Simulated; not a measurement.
# AlN (P6_3mc): N_i (6-fold void), q = 0, part 2 of 2

Wanted: the geometry of N_i (6-fold void) at charge 0 in AlN (P6_3mc), and the states that it brings. We take a cell of 72 host atoms with 1 N put in.

Plane-wave PAW DFT, r2SCAN and PBEsol; relaxation and single points of a defect supercell.

So far. Step 2 (Relaxation, r2SCAN): Among the atoms that came to bonding distance: N71–N73 1.38 Å (from 1.82).

## (3) Single point

Level of this step: plane-wave PAW DFT, r2SCAN; single point of a neutral defect supercell on the structure relaxed with r2SCAN; PAW set soft_1.

Defect states can disperse in a cell of this size, so the energy is taken again at a 2×2×2 shifted mesh, on the relaxed structure. This run also reports how far each state near the gap is spread, and the spin density at the nuclei.

The sampling is now a 2×2×2 shifted mesh.

Contents of q0_M1.point/input.yaml:

```yaml
crystal:
  checkpoint: "../q0_M1.relax.run"
  host: checkpoint
basis:
  ecutwfc: 500
  xc_grid: 2
hamiltonian:
  xc: r2scan
  pseudopotentials: { kind: paw, paw: { folder: soft_1 } }
kpoints:
  mp_grid: { grid: [2, 2, 2], shift: [0.5, 0.5, 0.5] }
magnetization:
  spin_polarized: true
  initial_magnetization: 1
  spin_locking: { lock_magnetization: hard }
scf:
  occupations: { method: fermi_dirac, width: 0.01 }
  max_iter: 80
output:
  forces: true
  eigenvalues: true
  charged_corrections:
    epsilon: [4.49, 4.49, 4.72]
    static_epsilon: [8.15, 8.15, 9.65]
    defect_position: [0.768304, 0.717485, 0.095]
  eigenstates: { localisation: true }
  populations: true
  efg: {}
checkpoint:
  read: "../q0_M1.relax.run"
  write: "../q0_M1.point.run"
  compress: false
  write_wavefunctions: false
  write_every: 100000
```

Run with:

```bash
$ dft run input.yaml --threads 4 --pin off --max-ram 15073MiB --backend cpu --events-out ev --progress --plain --runs-dir out
```

Numbers of over 12 decimals in the logs are rounded to 6 here.

What it wrote:

```text
[...]
crystal.checkpoint: the structure is that of <dir>, a `relax` run, at its step 15: its result, under r2scan at a charge of 0 e; 73 atoms read, 0 with a starting moment; crystal.structure_sha256 for this input is
[...]
Crystal: 73 atoms, lattice volume = 748.907 Å³
Basis set: ecut = 500 eV, 18913 PW (Γ), exchange–correlation on 144×144×150 points (8 copies of the dense FFT grid, shifted against one another)
Bands: 220, of which v1, the nominal top of the filled ones, is band 147 counted from 1 (146 counted from 0)
Symmetry: 1 space group operations
[...]
k-points: 4 of 8 (time reversal used)
[...]
Stability of the state it starts from, as read at its close in the collinear treatment: not read, because the mixer in use, unlike msr1, does not test its closes by its own steps (another_mixer); its run was given moments
Starting moments: Σ|m| = 1 μB on 73 of 73 sites; this step starts from the density that it was given
[...]
SCF iter   9: F=-33805.397526 eV  HF=-33805.397526 eV  |F-HF|=1.64e-9  |Δ(HF+E_count)|=   4.13e-8  Δρ=1.05e-6 (↑9.14e-7 ↓1.05e-6)  dr2=1.66e-8  dr2_τ=1.38e-10  dr2_m=2.83e-10  M=1.000 μB ∫|m|=1.131 μB  ethr=3.41e-11  ⟨swp⟩=9.0  Hψ=6479  notcnv=0
SCF 1 converged in 9 iterations: F = -33805.397526 eV  dr2 = 1.66e-8
[...]
this state was not tested for a lower state beside it, because the mixer in use, unlike msr1, does not test its closes by its own steps (another_mixer; see scf.mixing.algorithm and scf.lower_state_search)
SCF converged after 9 iterations
Magnetization: 1.0000 μB (147.0000 up, 146.0000 down)
Absolute magnetization: 1.1336 μB (∫|ρ↑−ρ↓|, with the PAW one-centre terms)
[...]
Per-site moments (μB) at R_I (Å): [(-2.7933695141493742e-6, 0.771863), (1.923637804917861e-5, 0.775796), (0.000177409, 0.773428), [... 70 left out ...]
Free energy (F): -33805.397526 eV
[...]
Internal energy: -33805.397526 eV  (E = F + TS)
E sigma→0 (E₀):  -33805.397526 eV
Fermi energy:    8.989375 (↑ 10.363161, ↓ 8.989375) eV
[...]
--- Forces (eV/Å), atoms counted from 1 ---
  atom   1  Al     0.03276082    -0.00741447    -0.02183488
  atom   2  Al    -0.02094687     0.01879838    -0.02080936
  [... 35 atoms left out ...]
  atom  38  Al    -0.01098097    -0.00333290    -0.02151116
  atom  39  N      0.00908800    -0.00510541     0.03810299
  [... 7 atoms left out ...]
  atom  47  N      0.03490551    -0.00510533     0.02854518
  [... 12 atoms left out ...]
  atom  60  N     -0.03003408     0.03942978     0.01103741
  [... 1 atom left out ...]
  atom  62  Al    -0.04198125    -0.00335142    -0.00841629
  [... 2 atoms left out ...]
  atom  65  Al     0.02335419    -0.02137527     0.00018918
  [... 2 atoms left out ...]
  atom  68  N     -0.05212833     0.02445852     0.03086982
  [... 1 atom left out ...]
  atom  70  Al    -0.03935312     0.03715780    -0.02418499
  atom  71  N     -0.01969377     0.05448013     0.09723063
  [... 1 atom left out ...]
  atom  73  N      0.07011977    -0.10920403    -0.05459752
  max |Σ_I F_I| component: 7.18e-3 eV/Å
--- PAW observables at the nuclei: V_zz in 10²¹ V/m², potentials from the cell's mean, atoms counted from 1 ---
  [... 74 lines on atoms farther from the defect left out ...]
  atom  38  Al V_zz =    +0.445203   η = 0.1735   by run symmetry: allowed
            electrostatic potential = -1230.811608 V   contact ρ = 10108.120939 e/Å³   contact ρ_s (e/Å³): all electrons +0.000339, valence +0.000325
  atom  39  N  V_zz =    -0.675166   η = 0.5394   by run symmetry: allowed
[...]
atom  47  N  V_zz =    -0.824575   η = 0.4992   by run symmetry: allowed
[...]
atom  60  N  V_zz =    -1.146195   η = 0.3275   by run symmetry: allowed
[...]
atom  62  Al V_zz =    +2.650453   η = 0.1414   by run symmetry: allowed
[...]
atom  65  Al V_zz =    +2.096910   η = 0.1451   by run symmetry: allowed
[...]
atom  68  N  V_zz =    -1.209006   η = 0.3174   by run symmetry: allowed
[...]
atom  70  Al V_zz =    +2.451891   η = 0.1836   by run symmetry: allowed
[...]
atom  71  N  V_zz =   -11.180355   η = 0.1513   by run symmetry: allowed
[...]
atom  73  N  V_zz =    +7.776175   η = 0.9632   by run symmetry: allowed
[...]
--- Band table (eV; the first three rows and the last of 8) ---
[...]
[... further k-points left out ...]
--- Löwdin populations: 73 sites ---
  site symbol       q [e]    m [muB]
     0     Al      1.8623    -0.0002
     1     Al      1.8581     0.0000
  [... 35 atoms left out ...]
    37     Al      1.8521    -0.0001
    38      N      6.0723     0.0019
  [... 7 atoms left out ...]
    46      N      6.0740     0.0013
  [... 12 atoms left out ...]
    59      N      6.0765     0.0201
  [... 1 atom left out ...]
    61     Al      1.8327     0.0039
  [... 2 atoms left out ...]
    64     Al      1.8532    -0.0037
  [... 2 atoms left out ...]
    67      N      6.0767     0.0175
  [... 1 atom left out ...]
    69     Al      1.8353     0.0051
    70      N      5.4776     0.6790
  [... 1 atom left out ...]
    72      N      5.6742     0.2023
  spilling = 0.008507 (of n_electrons = 293.000000)
```

The job ended after 3.1 min (4 threads of Arm Neoverse V1, shared host; peak memory 4.6 GiB).

The column dr2 measures how far the density is from self-consistency, as an energy; F and HF (Harris–Foulkes) agree once it is small.

Under r2SCAN at a 2×2×2 shifted mesh the largest force component on this structure is 0.11 eV/Å, so it isn't at rest in these settings.

From eigenstates.tsv, first k-point; energies on the run's zero. The participation number counts the atoms that a state is spread over, of 73; bands count from 0.

| spin | band | energy (eV) | occupation | participation | largest share on | share |
| --- | --- | --- | --- | --- | --- | --- |
| down | 140 | 6.497 | 1.00 | 28.2 | N24 | 0.13 |
| down | 141 | 6.616 | 1.00 | 41.7 | N24 | 0.05 |
| down | 142 | 6.649 | 1.00 | 38.7 | N51 | 0.05 |
| down | 143 | 6.705 | 1.00 | 30.8 | N24 | 0.10 |
| down | 144 | 6.794 | 1.00 | 37.4 | N24 | 0.07 |
| down | 145 | 8.395 | 1.00 | 4.7 | N73 | 0.34 |
| down | 146 | 9.633 | 0.00 | 3.2 | N71 | 0.52 |
| down | 147 | 12.916 | 0.00 | 54.9 | Al70 | 0.04 |
| down | 148 | 13.048 | 0.00 | 67.7 | Al49 | 0.03 |
| down | 149 | 13.118 | 0.00 | 68.0 | N31 | 0.02 |
| down | 150 | 13.266 | 0.00 | 64.2 | Al54 | 0.03 |
| up | 141 | 6.604 | 1.00 | 40.9 | N24 | 0.05 |
| up | 142 | 6.640 | 1.00 | 39.3 | N51 | 0.05 |
| up | 143 | 6.685 | 1.00 | 33.1 | N24 | 0.09 |
| up | 144 | 6.784 | 1.00 | 39.5 | N24 | 0.06 |
| up | 145 | 7.722 | 1.00 | 4.6 | N71 | 0.40 |
| up | 146 | 8.169 | 1.00 | 4.7 | N73 | 0.35 |
| up | 147 | 12.911 | 0.00 | 55.0 | Al70 | 0.04 |
| up | 148 | 13.040 | 0.00 | 67.8 | Al49 | 0.02 |
| up | 149 | 13.108 | 0.00 | 67.9 | N31 | 0.02 |
| up | 150 | 13.256 | 0.00 | 63.8 | Al54 | 0.03 |
| up | 151 | 13.294 | 0.00 | 63.8 | Al42 | 0.03 |

Under r2SCAN at the first k-point of a 2×2×2 shifted mesh, the highest filled state is spin down, spread over 5 of 73 atoms, and the lowest empty one, 1.24 eV above it, is spin down, spread over 3 of 73 atoms.

Valence electrons by atom (Löwdin), nearest atoms first, with the excess over far atoms of the same element, which can also hold differences between inequivalent host sites (the log counts sites from 0):

```
atom  distance from the centre (Å)  electrons  excess
 N73                          1.15      5.674  -0.397
Al65                          1.74      1.853  -0.007
Al62                          1.83      1.833  -0.028
Al70                          1.85      1.835  -0.025
 N60                          1.94      6.076   0.005
 N68                          1.94      6.077   0.006
 N71                          2.52      5.478  -0.594
Al38                          2.80      1.852  -0.008
```

The largest moments in the atoms' spheres: N71 0.32, N73 0.11, N60 0.02, N64 0.01, N68 0.01, N7 0.01 μB.

Contact couplings A = (2/3) μ0 ge μB gN μN ρs / (2S h), for each element's most abundant magnetic isotope:

| atom | isotope | distance from the centre (Å) | contact spin density (e/Å³) | A (MHz) |
| --- | --- | --- | --- | --- |
| Al70 | 27Al | 1.85 | 0.335 | 57.8 |
| Al62 | 27Al | 1.83 | 0.318 | 54.9 |
| N71 | 14N | 2.52 | 0.650 | 31.1 |
| Al69 | 27Al | 3.94 | -0.145 | -25.1 |
| Al22 | 27Al | 2.98 | -0.120 | -20.7 |
| N73 | 14N | 1.15 | 0.186 | 8.9 |
| Al30 | 27Al | 4.18 | 0.0287 | 5.0 |
| Al46 | 27Al | 4.18 | 0.0264 | 4.6 |
| N60 | 14N | 1.94 | 0.0837 | 4.0 |
| N68 | 14N | 1.94 | 0.0706 | 3.4 |

## (4) Levels and charges at this geometry, PBEsol

PBEsol on the same structure is run to see how far the result rests on the functional, though not on the errors that semilocal functionals share; the sampling changes too, to one point at (¼, ¼, ¼), so differences hold both changes. This run also reports how far each state near the gap is spread, and the spin density at the nuclei.

The sampling is now one point at (¼, ¼, ¼).

Contents of q0_M1.pbesol/input.yaml:

```yaml
crystal:
  checkpoint: "../q0_M1.relax.run"
  host: checkpoint
basis:
  ecutwfc: 420
  xc_grid: 2
hamiltonian:
  xc: pbesol
  pseudopotentials: { kind: paw, paw: { folder: soft_1 }, xc_functional: pbe }
kpoints:
  mp_grid: { grid: [1, 1, 1], shift: [0.25, 0.25, 0.25] }
magnetization:
  spin_polarized: true
  initial_magnetization: 1
  spin_locking: { lock_magnetization: hard }
scf:
  occupations: { method: fermi_dirac, width: 0.01 }
  max_iter: 80
output:
  forces: true
  eigenvalues: true
  charged_corrections:
    epsilon: [4.49, 4.49, 4.72]
    static_epsilon: [8.15, 8.15, 9.65]
    defect_position: [0.768304, 0.717485, 0.095]
  eigenstates: { localisation: true }
  populations: true
  efg: {}
checkpoint:
  write: "../q0_M1.pbesol.run"
  compress: false
  write_wavefunctions: false
  write_every: 100000
```

What it wrote:

```text
[...]
Crystal: 73 atoms, lattice volume = 748.907 Å³
Basis set: ecut = 420 eV, 14685 PW (Γ), exchange–correlation on 128×128×144 points (8 copies of the dense FFT grid, shifted against one another)
Bands: 220, of which v1, the nominal top of the filled ones, is band 147 counted from 1 (146 counted from 0)
Symmetry: 1 space group operations
[...]
k-points: 1
[...]
Starting moments: Σ|m| = 1 μB on 1 of 73 sites
[...]
SCF iter   1: F=—  HF=-33039.558243 eV  |F-HF|=—  |Δ(HF+E_count)|=         —  Δρ=6.68e-2 (↑6.67e-2 ↓6.68e-2)  dr2=1.61e2  dr2_m=2.47e-1  M=1.000 μB ∫|m|=1.050 μB  β_m=0.30  ethr=3.10e-3  ⟨swp⟩=6.5  Hψ=1688  notcnv=0  defer=99
[...]
atom  71  N  V_zz =   -10.346161   η = 0.2125   by run symmetry: allowed
[...]
atom  73  N  V_zz =    -7.281464   η = 0.9111   by run symmetry: allowed
[...]
--- Band table (eV) ---
[...]
--- Löwdin populations: 73 sites ---
  site symbol       q [e]    m [muB]
     0     Al      1.9407    -0.0002
     1     Al      1.9370    -0.0000
  [... 35 atoms left out ...]
    37     Al      1.9321    -0.0004
    38      N      5.9994     0.0069
  [... 7 atoms left out ...]
    46      N      6.0009     0.0019
  [... 12 atoms left out ...]
    59      N      6.0014     0.0248
  [... 1 atom left out ...]
    61     Al      1.9076     0.0058
  [... 2 atoms left out ...]
    64     Al      1.9358    -0.0032
  [... 2 atoms left out ...]
    67      N      6.0013     0.0222
  [... 1 atom left out ...]
    69     Al      1.9139     0.0071
    70      N      5.4631     0.6116
  [... 1 atom left out ...]
    72      N      5.6138     0.2138
  spilling = 0.007885 (of n_electrons = 293.000000)
[key lines of the parts left out:]
SCF converged after 11 iterations
Magnetization: 1.0000 μB (147.0000 up, 146.0000 down)
Free energy (F): -32989.447766 eV
Fermi energy:    8.806028 (↑ 10.296477, ↓ 8.806028) eV
```

It took 40 s on 4 threads; peak memory 1.9 GiB.

Under PBEsol at one point at (¼, ¼, ¼) the largest force component on this structure is 0.13 eV/Å, so it isn't at rest in these settings.

Under PBEsol at one point at (¼, ¼, ¼), the highest filled state is spin down, spread over 5 of 73 atoms, and the lowest empty one, 0.61 eV above it, is spin down, spread over 3 of 73 atoms.

The largest moments in the atoms' spheres: N71 0.28, N73 0.11, N60 0.02, N7 0.02, N64 0.02, N68 0.02 μB.

Contact couplings A = (2/3) μ0 ge μB gN μN ρs / (2S h), for each element's most abundant magnetic isotope:

```csv
atom,isotope,distance from the centre (Å),contact spin density (e/Å³),A (MHz)
Al70,27Al,1.85,0.286,49.4
Al62,27Al,1.83,0.248,42.8
Al69,27Al,3.94,-0.106,-18.3
Al22,27Al,2.98,-0.0984,-17.0
N71,14N,2.52,0.208,10.0
```

From the caveats of place-levels on the r2SCAN run of this state at a 2×2×2 shifted mesh, each cut to its opening words:

- charge 0 (1 μB): flagged: stability check not made

## (5) What came out

```
charge                                                                     : 0
total moment                                                               : 1.00 μB, locked in the input
energy gained in the first finished relaxation of this state as set up     : 6.90 eV, from the start as set up
largest displacement from the places given at the start (r2SCAN)           : 1.15 Å
neighbours of N73 (r2SCAN)                                                 : N 1.38, Al 1.84, Al 1.85, Al 2.11, Al 2.34, N 2.63, N 2.65 Å
highest filled state at the first k-point (r2SCAN, 2×2×2 shifted mesh)     : spin down, spread over 5 of 73 atoms
lowest empty state at the first k-point (r2SCAN, 2×2×2 shifted mesh)       : 1.24 eV above it, spin down, spread over 3 of 73 atoms
largest contact hyperfine coupling (r2SCAN, 2×2×2 shifted mesh)            : 58 MHz (27Al, Al70)
highest filled state at the first k-point (PBEsol, one point at (¼, ¼, ¼)) : spin down, spread over 5 of 73 atoms
lowest empty state at the first k-point (PBEsol, one point at (¼, ¼, ¼))   : 0.61 eV above it, spin down, spread over 3 of 73 atoms
largest contact hyperfine coupling (PBEsol, one point at (¼, ¼, ¼))        : 49 MHz (27Al, Al70)
```

What this shows: At charge 0 the cell relaxes by 6.90 eV from its start (a figure that depends in part on that start) in its first finished relaxation; after the last one (r2SCAN) atoms stand up to 1.15 Å from the places given at the start; at the first k-point (r2SCAN, 2×2×2 shifted mesh) the highest filled state is spread over 5 of 73 atoms and the lowest empty one lies 1.24 eV above it. place-levels (r2SCAN) holds charge 0 at 1 μB, and puts (+1/0) at 1.60 eV and (0/−1) at 2.13 eV above the valence top, with a gap of 4.88 eV. The energy fell by 6.900 eV from the randomly displaced start; against the sites as typed, N73 ends farthest off, by 1.15 Å, once the mean shift is taken out. N73 ends 1.15 Å from where it was put, so the defect's name tells the start alone. Under r2SCAN at a 2×2×2 shifted mesh the largest force component on this structure is 0.11 eV/Å, so it isn't at rest in these settings. Limits (r2SCAN results): r2SCAN makes the gap too small and tends to spread out bound carriers; force components of up to 0.11 eV/Å remain in a run at the final settings.

[Logs are printed without paths, hosts, clocks, repeated set-up lines and the standing remarks that a program may print on its own settings, such as how far it seeks lower states.]

[Hosts, paths, dates, database ids (printed as entryN), source tags and the programs' standing remarks are cut or masked in the printed files.]

[A defect's name tells the site on which it was built; relaxed atoms can leave that site.]

[For some hosts the program warned that the k-mesh of the response run may be too coarse for force constants and the static dielectric constant; such warnings are not shown here.]
